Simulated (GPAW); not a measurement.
Entries from a set of simulations; values are calculated unless marked as measured.

```
How the form of the self-energy moves the gap of K2Se (Fm-3m)
1.0
     0.00000    3.83800    3.83800
     3.83800    0.00000    3.83800
     3.83800    3.83800    0.00000
K Se
2 1
Direct
  0.25000 0.25000 0.25000
  0.75000 0.75000 0.75000
  0.00000 0.00000 0.00000
# method: DFT, LDA, plane waves, PAW (and 3 further levels or steps)
# program: GPAW 26.7.0
# settings of one run: cutoff 450 eV, GPAW PAW setups 1.2.1 data release, 2×2×2 k-mesh, nbands 390
# notes: The cell and positions come from the Crystallography Open Database and are kept as given unless a step says otherwise. Limits: no spin-orbit coupling. Bands and cutoff are finite, so the gap is not at the basis limit. The miss can reach some tenths of an eV and take either sign; the mesh is an error of its own. The program warns of a poor linear fit in the extrapolation of some level, so the extrapolated values are rough. The 2×2×2 mesh is coarse for this cell, which bears on the long-range parts of exchange and screening.
# G0W0, Godby-Needs plasmon pole: 3.515 eV
# one-shot HSE06: 3.060 eV
# G0W0, extrapolated in the cutoff: 3.767 eV
# one-shot PBE0: 3.816 eV
# G0W0, full frequency, Hilbert transform: 3.469 eV
# known limits: not at the basis limit; no spin-orbit coupling; coarse k mesh
```

Measured cost of this study's runs, whether or not they are used above (GPAW, K2Se, 3 atoms, cutoff 450 eV), on shared hosts:

| run | level | k-mesh | bands | screening cutoff | frequencies | hardware | wall time |
| --- | --- | --- | --- | --- | --- | --- | --- |
| SCF | LDA | 6×6×6 | – | – | – | 4 MPI ranks of Arm Neoverse V2 | 8.3 s |
| states at fixed density | LDA | 2×2×2 | 390 | – | – | 3 MPI ranks of Arm Neoverse V2 | 17 s |
| G0W0 | LDA | 2×2×2 | 176 | 78 eV | plasmon pole | 4 MPI ranks of Arm Neoverse V2 | 10 s |
| hybrid levels | HSE06 on LDA | 2×2×2 | – | – | – | 4 MPI ranks of Arm Neoverse V2 | 2.4 s |
| G0W0 | LDA | 2×2×2 | – | 130 eV | plasmon pole | 4 MPI ranks of Arm Neoverse V2 | 71 s |
| hybrid levels | PBE0 on LDA | 2×2×2 | – | – | – | 4 MPI ranks of Arm Neoverse V2 | 2.3 s |
| G0W0 | LDA | 2×2×2 | 176 | 78 eV | full frequency | 4 MPI ranks of Arm Neoverse V2 | 38 s |

Each time is that of one step. Some steps read the files of earlier runs, which need not all be listed here.

[Paths, hosts, dates, memory and timing lines, banners, echoed tables and standing remarks are left out of the program output.]

[Logs are printed without paths, hosts, clocks, repeated set-up lines and the standing remarks that a program may print on its own settings, such as how far it seeks lower states.]

[Runs of the session that timed out or met a known fault of the program may be left out.]

[Hosts, paths, dates, database ids (printed as entryN), source tags and the programs' standing remarks are cut or masked in the printed files.]
